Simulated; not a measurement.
# Charge state −1 of vanadium_Si in SiC (P6_3mc)

How does the lattice of SiC (P6_3mc) respond to vanadium_Si at charge −1, and which states lie at the filling edge? The model is a cell of 108 host atoms with 1 Si taken out and 1 V put in.

Calculated with an electronic-structure code; plane-wave PAW DFT, r2SCAN; relaxation and single points of a defect supercell at fixed charge in a uniform background.

## 1. Set-up

The cell holds 108 atoms: 53 Si, 54 C and 1 V. Its edges and angles: a = 9.236 Å, b = 9.236 Å, c = 15.108 Å, α = 90.0°, β = 90.0°, γ = 120.0°. It derives from SiC (space group P6_3mc). Nearest the centre at fractional (0.667, 0.667, 0.500): V101 at 0.00 Å, C71 at 1.89 Å, C107 at 1.89 Å, C59 at 1.89 Å, C104 at 1.89 Å, Si77 at 3.08 Å, Si53 at 3.08 Å, Si5 at 3.08 Å. The cell carries charge −1.

Screening for the image-charge correction: ε∞ = (7.09, 7.09, 7.35), ε0 = (10.43, 10.43, 10.95), computed on the host (DFPT, PBEsol, on the r2SCAN cell), and a cell off the functional's own equilibrium shifts the ionic part.

The cell's shortest repeat is 9.2 Å.

The run is spin-polarised, with the moment locked to 2 μB.

## 2. Relaxation, r2SCAN

Each atom starts 0.05 Å or so off its site in a random direction: a symmetric start keeps its symmetry, and would miss off-centre moves and Jahn–Teller distortions. Forces are taken at one point at (¼, ¼, ¼). The cell holds 1 electron more than the neutral one, with a uniform background that keeps it neutral on the whole. The moment is locked at 2 μB to get this spin state; other moments, where tried, are runs of their own.

Input file qm1_M2.relax/input.yaml:

```yaml
crystal:
  lattice:
    - [9.23599493, 0.0, 0.0]
    - [-4.61799746, 7.99860624, 0.0]
    - [0.0, 0.0, 15.1078644]
  atoms:
    - { symbol: Si, position: [0.11111111, 0.22222222, 0.8329854] }
    - { symbol: Si, position: [0.22222222, 0.11111111, 0.3329854] }
[... 2 atom lines left out ...]
    - { symbol: Si, position: [0.0, 0.0, 0.49972248] }
[... 2 atom lines left out ...]
    - { symbol: C, position: [0.0, 0.0, 0.37436694] }
[... 2 atom lines left out ...]
    - { symbol: C, position: [0.22222222, 0.11111111, 0.54152848] }
[... 2 atom lines left out ...]
    - { symbol: Si, position: [0.22222222, 0.44444444, 0.3329854] }
    - { symbol: Si, position: [0.22222222, 0.44444444, 0.66650102] }
[... 7 atom lines left out ...]
    - { symbol: C, position: [0.22222222, 0.44444444, 0.54152848] }
[... 5 atom lines left out ...]
    - { symbol: Si, position: [0.0, 0.66666667, 0.49972248] }
[... 2 atom lines left out ...]
    - { symbol: C, position: [0.0, 0.66666667, 0.37436694] }
    - { symbol: C, position: [0.11111111, 0.88888889, 0.70799668] }
[... 1 atom line left out ...]
    - { symbol: C, position: [0.22222222, 0.77777778, 0.54152848] }
[... 5 atom lines left out ...]
    - { symbol: Si, position: [0.33333333, 0.0, 0.49972248] }
[... 3 atom lines left out ...]
    - { symbol: C, position: [0.44444444, 0.22222222, 0.70799668] }
[... 1 atom line left out ...]
    - { symbol: C, position: [0.55555556, 0.11111111, 0.54152848] }
[... 2 atom lines left out ...]
    - { symbol: Si, position: [0.55555556, 0.44444444, 0.3329854] }
    - { symbol: Si, position: [0.55555556, 0.44444444, 0.66650102] }
[... 1 atom line left out ...]
    - { symbol: Si, position: [0.33333333, 0.33333333, 0.49972248] }
[... 2 atom lines left out ...]
    - { symbol: C, position: [0.33333333, 0.33333333, 0.37436694] }
    - { symbol: C, position: [0.44444444, 0.55555556, 0.70799668] }
    - { symbol: C, position: [0.55555556, 0.44444444, 0.20799668] }
    - { symbol: C, position: [0.55555556, 0.44444444, 0.54152848] }
[... 2 atom lines left out ...]
    - { symbol: Si, position: [0.55555556, 0.77777778, 0.3329854] }
    - { symbol: Si, position: [0.55555556, 0.77777778, 0.66650102] }
[... 1 atom line left out ...]
    - { symbol: Si, position: [0.33333333, 0.66666667, 0.49972248] }
[... 2 atom lines left out ...]
    - { symbol: C, position: [0.33333333, 0.66666667, 0.37436694] }
    - { symbol: C, position: [0.44444444, 0.88888889, 0.70799668] }
    - { symbol: C, position: [0.55555556, 0.77777778, 0.20799668] }
    - { symbol: C, position: [0.55555556, 0.77777778, 0.54152848] }
[... 2 atom lines left out ...]
    - { symbol: Si, position: [0.88888889, 0.11111111, 0.3329854] }
    - { symbol: Si, position: [0.88888889, 0.11111111, 0.66650102] }
[... 1 atom line left out ...]
    - { symbol: Si, position: [0.66666667, 0.0, 0.49972248] }
[... 2 atom lines left out ...]
    - { symbol: C, position: [0.66666667, 0.0, 0.37436694] }
[... 2 atom lines left out ...]
    - { symbol: C, position: [0.88888889, 0.11111111, 0.54152848] }
[... 2 atom lines left out ...]
    - { symbol: Si, position: [0.88888889, 0.44444444, 0.3329854] }
    - { symbol: Si, position: [0.88888889, 0.44444444, 0.66650102] }
[... 1 atom line left out ...]
    - { symbol: Si, position: [0.66666667, 0.33333333, 0.49972248] }
[... 2 atom lines left out ...]
    - { symbol: C, position: [0.66666667, 0.33333333, 0.37436694] }
    - { symbol: C, position: [0.77777778, 0.55555556, 0.70799668] }
[... 1 atom line left out ...]
    - { symbol: C, position: [0.88888889, 0.44444444, 0.54152848] }
[... 2 atom lines left out ...]
    - { symbol: Si, position: [0.88888889, 0.77777778, 0.3329854] }
    - { symbol: Si, position: [0.88888889, 0.77777778, 0.66650102] }
[... 1 atom line left out ...]
    - { symbol: V, position: [0.66666667, 0.66666667, 0.49972248] }
[... 2 atom lines left out ...]
    - { symbol: C, position: [0.66666667, 0.66666667, 0.37436694] }
    - { symbol: C, position: [0.77777778, 0.88888889, 0.70799668] }
    - { symbol: C, position: [0.88888889, 0.77777778, 0.20799668] }
    - { symbol: C, position: [0.88888889, 0.77777778, 0.54152848] }
    - { symbol: C, position: [0.77777778, 0.88888889, 0.04152848] }
  host:
    repeats: [3, 3, 1]
    atoms:
      - { symbol: Si, position: [0.33333333, 0.66666667, 0.8329854] }
      - { symbol: Si, position: [0.66666667, 0.33333333, 0.3329854] }
      # ... 10 more atoms of the perfect host
total_charge: -1
basis:
  ecutwfc: 500
  xc_grid: 2
hamiltonian:
  xc: r2scan
  pseudopotentials: { kind: paw, paw: { folder: soft_1 } }
kpoints:
  mp_grid: { grid: [1, 1, 1], shift: [0.25, 0.25, 0.25] }
magnetization:
  spin_polarized: true
  initial_magnetization: 2
  spin_locking: { lock_magnetization: hard }
scf:
  occupations: { method: fixed }
  max_iter: 60
output:
  forces: true
  charged_corrections:
    epsilon: [7.09, 7.09, 7.35]
    static_epsilon: [10.43, 10.43, 10.95]
    defect_position: [0.666667, 0.666667, 0.499722]
relax:
  f_tol: 0.02
  max_steps: 80
  random_displacement: { amplitude: 0.05, seed: 4593 }
checkpoint:
  write: "../qm1_M2.relax.run"
  compress: false
  write_wavefunctions: true
  write_every: 100000
```

The run is started by

```sh
$ dft run input.yaml --threads 4 --pin off --max-ram 15073MiB --backend cpu --events-out ev --progress --plain --runs-dir out
```

Numbers of over 12 decimals in the logs are rounded to 6 here.

What it wrote:

```text
[... repeated set-up lines and file paths are left out, and long positions are rounded to six places ...]
Warning: This run holds its total moment fixed (magnetization.spin_locking.lock_magnetization: hard) and mixes its density by anderson or broyden (scf.mixing.algorithm, typed or taken by auto). [...]
Engine: dft, aarch64-unknown-linux-gnu
Pseudopotentials: kind: paw
Pseudopotential: Si, paw, valence charge 4, recommended cutoff 500 eV (meta_gga), soft_1/Si.paw
Pseudopotential: C, paw, valence charge 4, recommended cutoff 500 eV (meta_gga), soft_1/C.paw
Pseudopotential: V, paw, valence charge 13, recommended cutoff 500 eV (meta_gga), soft_1/V.paw
Functional definition: r2SCAN
  parameter k0 = 0.174
  parameter k1 = 0.065
  parameter a1 = 4.9479
  exchange = r2scan_x(k0 = k0, k1 = k1, a1 = a1)
  correlation = r2scan_c
Crystal: 108 atoms, lattice volume = 1116.095 Å³
Basis set: ecut = 500 eV, 28399 PW (Γ), exchange–correlation on 144×144×240 points (8 copies of the dense FFT grid, shifted against one another)
Bands: 330, of which v1, the nominal top of the filled ones, is band 221 counted from 1 (220 counted from 0)
Symmetry: 1 space group operations
k-points: 1
Non-local potential: Si, projectors of the file, l = 0: 2, l = 1: 2, l = 2: 1
Non-local potential: C, projectors of the file, l = 0: 2, l = 1: 2, l = 2: 1
Non-local potential: V, projectors of the file, l = 0: 3, l = 1: 2, l = 2: 3, l = 3: 1
PAW form: soft (Blöchl's): semilocal exchange-correlation on the pseudo side does not see the compensation charge
PAW frozen core: Si, regenerated for the run's functional (the file was generated under x = pbe(κ = 0.804, μ = 0.219515), c = pbe(β = 0.066725))
PAW frozen core: C, regenerated for the run's functional (the file was generated under x = pbe(κ = 0.804, μ = 0.219515), c = pbe(β = 0.066725))
PAW frozen core: V, regenerated for the run's functional (the file was generated under x = pbe(κ = 0.804, μ = 0.219515), c = pbe(β = 0.066725))
PAW one-centre angular grid: Si, 302 points (default); XC on 160 Gauss nodes
PAW one-centre angular grid: C, 302 points (default); XC on 219 of its mesh's 2255 points in the sphere
PAW one-centre angular grid: V, 590 points (default); XC on 160 Gauss nodes
Initial density: superposition of atomic densities (chi_scale 0.1, normalization cell, long waves kept (reshape's long-wave potential 0.39 eV rms))
Starting moments: Σ|m| = 2 μB on 108 of 108 sites
Initial wavefunctions: pseudopotential atomic-orbital guess
Functional: x = r2scan, c = r2scan; τ floored in thin density (d = 2e-4 eV/Å³)
SCF iter   1: F=—  HF=-50471.437341 eV  |F-HF|=—  |Δ(HF+E_count)|=         —  Δρ=7.54e-2 (↑7.54e-2 ↓7.15e-2)  dr2=3.07e2  dr2_τ=7.54e0  dr2_m=1.90e0  M=2.000 μB ∫|m|=2.039 μB  β_m=1.20  ethr=3.10e-3  ⟨swp⟩=5.0  Hψ=2248  notcnv=0  defer=212
preconditioner: auto → Resta (q_TF=auto, 2.338 Å⁻¹)  ε∞=4.0  [insulator: Δε(μ)=0.952 eV  Ē_g=13.479 eV  n_scr=244 (ndim 8)  ℏωp=23.2 eV  f_vac=0.000  ε∞_Penn≈4.0]
spin=Collinear: Resta preconditioning applied to the charge; magnetization (m = ρ↑ − ρ↓) channel mixes plain (no charge-response kernel on spin).
SCF iter   2: F=—  HF=-50412.526099 eV  |F-HF|=—  |Δ(HF+E_count)|=    5.89e1  Δρ=4.24e-2 (↑4.22e-2 ↓4.24e-2)  dr2=9.89e1  dr2_τ=3.84e-1  dr2_m=5.83e-2  M=2.000 μB ∫|m|=2.104 μB  β_m=1.20  ethr=3.10e-3  ⟨swp⟩=3.0  Hψ=1143  notcnv=0  defer=211  κ⁻¹=1.0e0(r=1)
SCF iter   3: F=—  HF=-50395.239957 eV  |F-HF|=—  |Δ(HF+E_count)|=    1.73e1  Δρ=1.72e-2 (↑1.72e-2 ↓1.72e-2)  dr2=1.05e1  dr2_τ=6.11e-2  dr2_m=7.85e-2  M=2.000 μB ∫|m|=2.419 μB  β_m=1.20  ethr=3.10e-3  ⟨swp⟩=3.0  Hψ=1358  notcnv=0  defer=212  κ⁻¹=1.2e-1(r=2)
SCF iter   4: F=—  HF=-50395.843937 eV  |F-HF|=—  |Δ(HF+E_count)|=   6.04e-1  Δρ=1.10e-2 (↑1.10e-2 ↓1.10e-2)  dr2=3.05e0  dr2_τ=1.84e-2  dr2_m=1.36e-2  M=2.000 μB ∫|m|=2.340 μB  β_m=1.20  ethr=2.38e-3  ⟨swp⟩=3.0  Hψ=890  notcnv=0  defer=214  κ⁻¹=5.8e-3(r=3)
SCF iter   5: F=—  HF=-50396.322640 eV  |F-HF|=—  |Δ(HF+E_count)|=   4.79e-1  Δρ=4.85e-3 (↑4.85e-3 ↓4.02e-3)  dr2=4.74e-1  dr2_τ=4.65e-3  dr2_m=4.83e-2  M=2.000 μB ∫|m|=2.297 μB  β_m=1.20  ethr=6.91e-4  ⟨swp⟩=2.0  Hψ=902  notcnv=0  defer=214  κ⁻¹=3.7e-3(r=4)
SCF iter   6: F=—  HF=-50396.428604 eV  |F-HF|=—  |Δ(HF+E_count)|=   1.06e-1  Δρ=1.05e-3 (↑1.05e-3 ↓8.89e-4)  dr2=3.58e-2  dr2_τ=2.79e-4  dr2_m=6.41e-4  M=2.000 μB ∫|m|=2.293 μB  β_m=1.20  ethr=1.07e-4  ⟨swp⟩=2.5  Hψ=898  notcnv=0  defer=214  κ⁻¹=1.9e-4(r=5)
SCF iter   7: F=—  HF=-50396.430623 eV  |F-HF|=—  |Δ(HF+E_count)|=   2.02e-3  Δρ=6.45e-4 (↑6.45e-4 ↓6.39e-4)  dr2=1.19e-2  dr2_τ=9.27e-5  dr2_m=4.79e-5  M=2.000 μB ∫|m|=2.276 μB  β_m=1.20  ethr=8.11e-6  ⟨swp⟩=3.0  Hψ=901  notcnv=0  defer=214  κ⁻¹=6.1e-5(r=6)
SCF iter   8: F=—  HF=-50396.432325 eV  |F-HF|=—  |Δ(HF+E_count)|=   1.70e-3  Δρ=3.55e-4 (↑3.54e-4 ↓3.55e-4)  dr2=2.95e-3  dr2_τ=2.57e-5  dr2_m=1.14e-5  M=2.000 μB ∫|m|=2.282 μB  β_m=1.20  ethr=2.69e-6  ⟨swp⟩=2.5  Hψ=842  notcnv=0  defer=214  κ⁻¹=1.7e-5(r=7)
SCF iter   9: F=—  HF=-50396.433020 eV  |F-HF|=—  |Δ(HF+E_count)|=   6.95e-4  Δρ=1.82e-4 (↑1.82e-4 ↓1.72e-4)  dr2=9.95e-4  dr2_τ=6.87e-6  dr2_m=1.69e-5  M=2.000 μB ∫|m|=2.280 μB  β_m=1.20  ethr=6.68e-7  ⟨swp⟩=3.0  Hψ=1104  notcnv=0  defer=214  κ⁻¹=2.4e-6(r=8)
SCF iter  10: F=—  HF=-50396.433363 eV  |F-HF|=—  |Δ(HF+E_count)|=   3.43e-4  Δρ=3.32e-5 (↑2.92e-5 ↓3.32e-5)  dr2=3.63e-5  dr2_τ=4.02e-7  dr2_m=1.29e-6  M=2.000 μB ∫|m|=2.277 μB  β_m=1.20  ethr=2.25e-7  ⟨swp⟩=2.5  Hψ=837  notcnv=0  defer=214  κ⁻¹=4.0e-7(r=8)
SCF iter  11: F=—  HF=-50396.433369 eV  |F-HF|=—  |Δ(HF+E_count)|=   5.71e-6  Δρ=1.91e-5 (↑1.91e-5 ↓1.73e-5)  dr2=1.32e-5  dr2_τ=8.23e-8  dr2_m=2.93e-7  M=2.000 μB ∫|m|=2.278 μB  β_m=1.20  ethr=2.26e-9  ⟨swp⟩=4.0  Hψ=1700  notcnv=0  κ⁻¹=7.4e-7(r=8)
SCF iter  12: F=-50396.433364 eV  HF=-50396.433364 eV  |F-HF|=1.15e-7  |Δ(HF+E_count)|=   5.05e-6  Δρ=8.35e-6 (↑8.31e-6 ↓8.35e-6)  dr2=1.77e-6  dr2_τ=1.90e-8  dr2_m=6.45e-8  M=2.000 μB ∫|m|=2.278 μB  ethr=2.26e-9  ⟨swp⟩=3.5  Hψ=1554  notcnv=0
SCF 1 converged in 12 iterations: F = -50396.433364 eV  dr2 = 1.77e-6
  greatest PAW one-centre occupation: 1.000 electrons in one spin orbital (limit 2), on the V atom at site 100 (counted from 0), in its partial waves of l = 1
relax step   1: F+E_penalty+E_count = -50396.43336391 eV  Δ(F+E_penalty+E_count) = +0.000e0 eV  max|allowed force component| = 3.467e0 eV/Å  Δτ_max = 0.0000 Å  (12 SCF iters, dr2 threshold 1.00e-5 eV, accepted)
[... the SCF cycles and remarks between the steps are left out from here to the last step ...]
[...]
SCF iter   2: F=—  HF=-50400.657812 eV  |F-HF|=—  |Δ(HF+E_count)|=   1.18e-4  Δρ=5.93e-5 (↑5.92e-5 ↓5.93e-5)  dr2=1.52e-4  dr2_τ=3.78e-7  dr2_m=4.48e-7  M=2.000 μB ∫|m|=2.296 μB  β_m=1.20  ethr=6.89e-8  ⟨swp⟩=2.0  Hψ=1118  notcnv=0  defer=214  κ⁻¹=1.0e0(r=1)
SCF iter   3: F=—  HF=-50400.657807 eV  |F-HF|=—  |Δ(HF+E_count)|=   4.56e-6  Δρ=3.67e-5 (↑3.67e-5 ↓3.62e-5)  dr2=5.78e-5  dr2_τ=1.45e-7  dr2_m=1.25e-7  M=2.000 μB ∫|m|=2.296 μB  β_m=1.20  ethr=3.43e-8  ⟨swp⟩=2.0  Hψ=455  notcnv=0  defer=208  κ⁻¹=1.5e-1(r=2)
SCF iter   4: F=—  HF=-50400.657320 eV  |F-HF|=—  |Δ(HF+E_count)|=   4.87e-4  Δρ=9.71e-6 (↑9.29e-6 ↓9.71e-6)  dr2=4.74e-6  dr2_τ=2.20e-8  dr2_m=4.55e-8  M=2.000 μB ∫|m|=2.296 μB  β_m=1.20  ethr=1.31e-8  ⟨swp⟩=2.0  Hψ=893  notcnv=0  defer=208  κ⁻¹=1.0e-2(r=3)
SCF iter   5: F=—  HF=-50400.657320 eV  |F-HF|=—  |Δ(HF+E_count)|=   2.92e-7  Δρ=6.35e-6 (↑6.32e-6 ↓6.35e-6)  dr2=1.59e-6  dr2_τ=6.66e-9  dr2_m=4.53e-9  M=2.000 μB ∫|m|=2.296 μB  β_m=1.20  ethr=1.07e-9  ⟨swp⟩=2.0  Hψ=894  notcnv=0  defer=208  κ⁻¹=6.0e-3(r=4)
SCF iter   6: F=—  HF=-50400.657321 eV  |F-HF|=—  |Δ(HF+E_count)|=   3.10e-7  Δρ=2.91e-6 (↑2.91e-6 ↓2.76e-6)  dr2=2.41e-7  dr2_τ=1.67e-9  dr2_m=2.02e-9  M=2.000 μB ∫|m|=2.296 μB  β_m=1.20  ethr=3.61e-10  ⟨swp⟩=2.0  Hψ=894  notcnv=0  defer=208  κ⁻¹=7.7e-4(r=5)
SCF iter   7: F=-50400.657321 eV  HF=-50400.657321 eV  |F-HF|=1.09e-8  |Δ(HF+E_count)|=   6.44e-8  Δρ=1.54e-6 (↑1.54e-6 ↓1.53e-6)  dr2=7.57e-8  dr2_τ=5.40e-10  dr2_m=3.76e-10  M=2.000 μB ∫|m|=2.296 μB  ethr=2.26e-11  ⟨swp⟩=3.5  Hψ=1554  notcnv=0
SCF 5 converged in 7 iterations: F = -50400.657321 eV  dr2 = 7.57e-8
relax step   5: F+E_penalty+E_count = -50400.65732065 eV  Δ(F+E_penalty+E_count) = -5.397e-4 eV  max|allowed force component| = 1.398e-2 eV/Å  Δτ_max = 0.0015 Å  (7 SCF iters, accepted)
NSCF: frozen V_eff on 1 k-points
the band table was solved once a step of the walk had ended and its energy, with any forces and stress, was formed, with the checks that follow a solve (3538 applications of the Hamiltonian). They found nothing against the state; [...]
iter 1 solved again at ethr=1.72e-11 eV; its pass at ethr=3.10e-3 eV (dr2=7.61e-8 eV) is discarded
SCF iter   1: F=—  HF=-50400.657321 eV  |F-HF|=—  |Δ(HF+E_count)|=         —  Δρ=1.55e-6 (↑1.55e-6 ↓1.53e-6)  dr2=7.60e-8  dr2_τ=5.39e-10  dr2_m=3.76e-10  M=2.000 μB ∫|m|=2.296 μB  β_m=1.20  ethr=1.72e-11  ⟨swp⟩=1.0  Hψ=1834  notcnv=0
SCF iter   2: F=-50400.657321 eV  HF=-50400.657321 eV  |F-HF|=9.43e-9  |Δ(HF+E_count)|=   8.70e-9  Δρ=1.14e-6 (↑1.14e-6 ↓1.13e-6)  dr2=4.12e-8  dr2_τ=2.29e-10  dr2_m=1.18e-11  M=2.000 μB ∫|m|=2.296 μB  ethr=1.72e-11  ⟨swp⟩=3.0  Hψ=1112  notcnv=0
SCF 6 converged in 2 iterations: F = -50400.657321 eV  dr2 = 4.12e-8
NSCF: frozen V_eff on 1 k-points
the band table was solved once a step of the walk had ended and its energy, with any forces and stress, was formed, with the checks that follow a solve (2131 applications of the Hamiltonian). They found nothing against the state; [...]
SCF converged after 2 iterations
Stability not checked: this state was not tested for a lower state beside it, because the mixer in use, unlike msr1, does not test its closes by its own steps (another_mixer; see scf.mixing.algorithm and scf.lower_state_search)
Magnetization: 2.0000 μB (222.0000 up, 220.0000 down)
Absolute magnetization: 2.2985 μB (∫|ρ↑−ρ↓|, with the PAW one-centre terms)
Spin contamination: 0.0188 ħ² per cell (⟨S²⟩ above its minimum at these occupations)
Per-site moments (μB) at R_I (Å): [(2.4467503554001977e-6, 0.776424), (3.624308671200297e-5, 0.775924), (0.00054232, 0.777247), [... 105 left out ...]
Free energy (F): -50400.657321 eV
Harris-Foulkes:  -50400.657321 eV  (|F-HF|=9.43e-9)
Internal energy: -50400.657321 eV  (E = F + TS)
E sigma→0 (E₀):  -50400.657321 eV
Fermi energy:    11.220588 (↑ 11.220588, ↓ 9.283106) eV
--- Per-component energies (eV) ---
  E_band       = 1159.427204
  E_kinetic    = 7489.092365
  E_local      = -7064.909250  (includes V_loc(G=0)·N_el)
  E_nonlocal   = 2448.914061
  E_hartree    = 2599.879988
  E_xc         = -5548.284372
  E_vxc        = -6489.565345  (∫ρ·V_xc dr)
  E_paw        = -34095.074186  (= ΣΔE_a)
  E_vpaw       = -729.575093  (= ΣTr[D̂ρ^β])
  E_aug_tail   = 0.001347  (compensation charges beyond the density's cutoff)
  E_vtau       = 305.708262  (kinetic-family band-sum trace: ∫τ·v_τ [+ j·A + Jᵃ·Aᵃ] dr)
  E_ewald      = -16224.622749
  E_core_change = -5.654524  (= ΣΔE_core)
  E_smearing   = -0.000000  (= −TS)
  E_closure    = 0.000000  (closes the sum)
  E_deformation_potential = -18.188914  (in the stress; not in F)
  Σ components = -50400.657321   (vs F -50400.657321, Δ=0.00e0)
--- Forces (eV/Å), atoms counted from 1 ---
  atom   1  Si    -0.00075402     0.00147373     0.00044957
  atom   2  Si    -0.00070073     0.00094890     0.00215257
  [... 2 atoms left out ...]
  atom   5  Si    -0.00101148    -0.00701867    -0.00087890
  [... 47 atoms left out ...]
  atom  53  Si     0.00178931    -0.00174458    -0.00276679
  [... 5 atoms left out ...]
  atom  59  C      0.00208842    -0.00129964     0.00218087
  [... 5 atoms left out ...]
  atom  65  Si    -0.00605872    -0.00016869    -0.00092625
  [... 5 atoms left out ...]
  atom  71  C      0.00958353    -0.00293111    -0.00264254
  [... 5 atoms left out ...]
  atom  77  Si    -0.00138441     0.00409421    -0.00003471
  [... 11 atoms left out ...]
  atom  89  Si     0.00107490     0.00183281     0.00034084
  [... 11 atoms left out ...]
  atom 101  V     -0.01401866    -0.00234036    -0.00385689
  [... 2 atoms left out ...]
  atom 104  C      0.00509406     0.00071379     0.00087259
  [... 2 atoms left out ...]
  atom 107  C      0.01005035     0.00507056     0.00441196
  [... 1 atom left out ...]
  max |Σ_I F_I| component: 8.65e-2 eV/Å
--- Charged-cell corrections in eV (Makov–Payne, q = -1.000 e, ε = [10.430, 10.430, 10.950]) ---
  F (periodic)     = -50400.657321  (uncorrected; the corrections below are reported, never added to it)
  E_corr1          = +0.166523  (monopole, q²α_M/2ε̄L, of the cell on which ε is isotropic)
  F Makov-Payne    = -50400.490798  (F + E_corr1; no measured alignment; for a localised charge, not one spread in a band: unchecked)
  no potential alignment in this run, which stands beside a crystal: run the host's input off dft write-host-input, and read the two finished runs by dft place-levels (neither reads a slab, a wire or a sheet, whose cell leaves a vacuum)
--- Band table (eV) ---
  k-point 0 ↑: bands = ["-55.5910", "-28.4799", "-28.4547", "-28.4356", [... 322 left out ...] "18.1381", "18.1741", "18.1912", "18.2267"]
  k-point 0 ↓: bands = ["-53.5285", "-26.3789", "-26.3488", "-26.3356", [... 322 left out ...] "18.1518", "18.1833", "18.2038", "18.2417"]
--- Relaxed structure (5 steps of the walk, 5 accepted, 0 SCFs on fresh bases) ---
  F+E_penalty+E_count = -50400.65732065 eV   max|allowed force component| = 1.398e-2 eV/Å
  atoms:
    - { symbol: Si, position: [0.111134, 0.221552, 0.832652] }
    - { symbol: Si, position: [0.221313, 0.111367, 0.333294] }
    [... 2 atoms left out ...]
    - { symbol: Si, position: [0.000394, -0.000873, 0.500581] }
    [... 47 atoms left out ...]
    - { symbol: Si, position: [0.333663, 0.332426, 0.500575] }
    [... 5 atoms left out ...]
    - { symbol: C, position: [0.548885, 0.431825, 0.544492] }
    [... 5 atoms left out ...]
    - { symbol: Si, position: [0.333027, 0.668461, 0.500227] }
    [... 5 atoms left out ...]
    - { symbol: C, position: [0.548294, 0.784442, 0.544371] }
    [... 5 atoms left out ...]
    - { symbol: Si, position: [0.664287, -0.000306, 0.500228] }
    [... 11 atoms left out ...]
    - { symbol: Si, position: [0.664524, 0.333141, 0.500406] }
    [... 11 atoms left out ...]
    - { symbol: V, position: [0.665213, 0.667576, 0.498249] }
    [... 2 atoms left out ...]
    - { symbol: C, position: [0.665326, 0.667315, 0.364931] }
    [... 2 atoms left out ...]
    - { symbol: C, position: [0.900989, 0.783941, 0.544500] }
    [... 1 atom left out ...]
```

Wall time 6.8 min (4 threads of Arm Neoverse V1, shared host); peak memory 5.4 GiB; 27 min of CPU time.

(Continued in part 2 of 2.)

[Logs are printed without paths, hosts, clocks, repeated set-up lines and the standing remarks that a program may print on its own settings, such as how far it seeks lower states.]

[Hosts, paths, dates, database ids (printed as entryN), source tags and the programs' standing remarks are cut or masked in the printed files.]

[A defect's name tells the site on which it was built; relaxed atoms can leave that site.]

[For some hosts the program warned that the k-mesh of the response run may be too coarse for force constants and the static dielectric constant; such warnings are not shown here.]
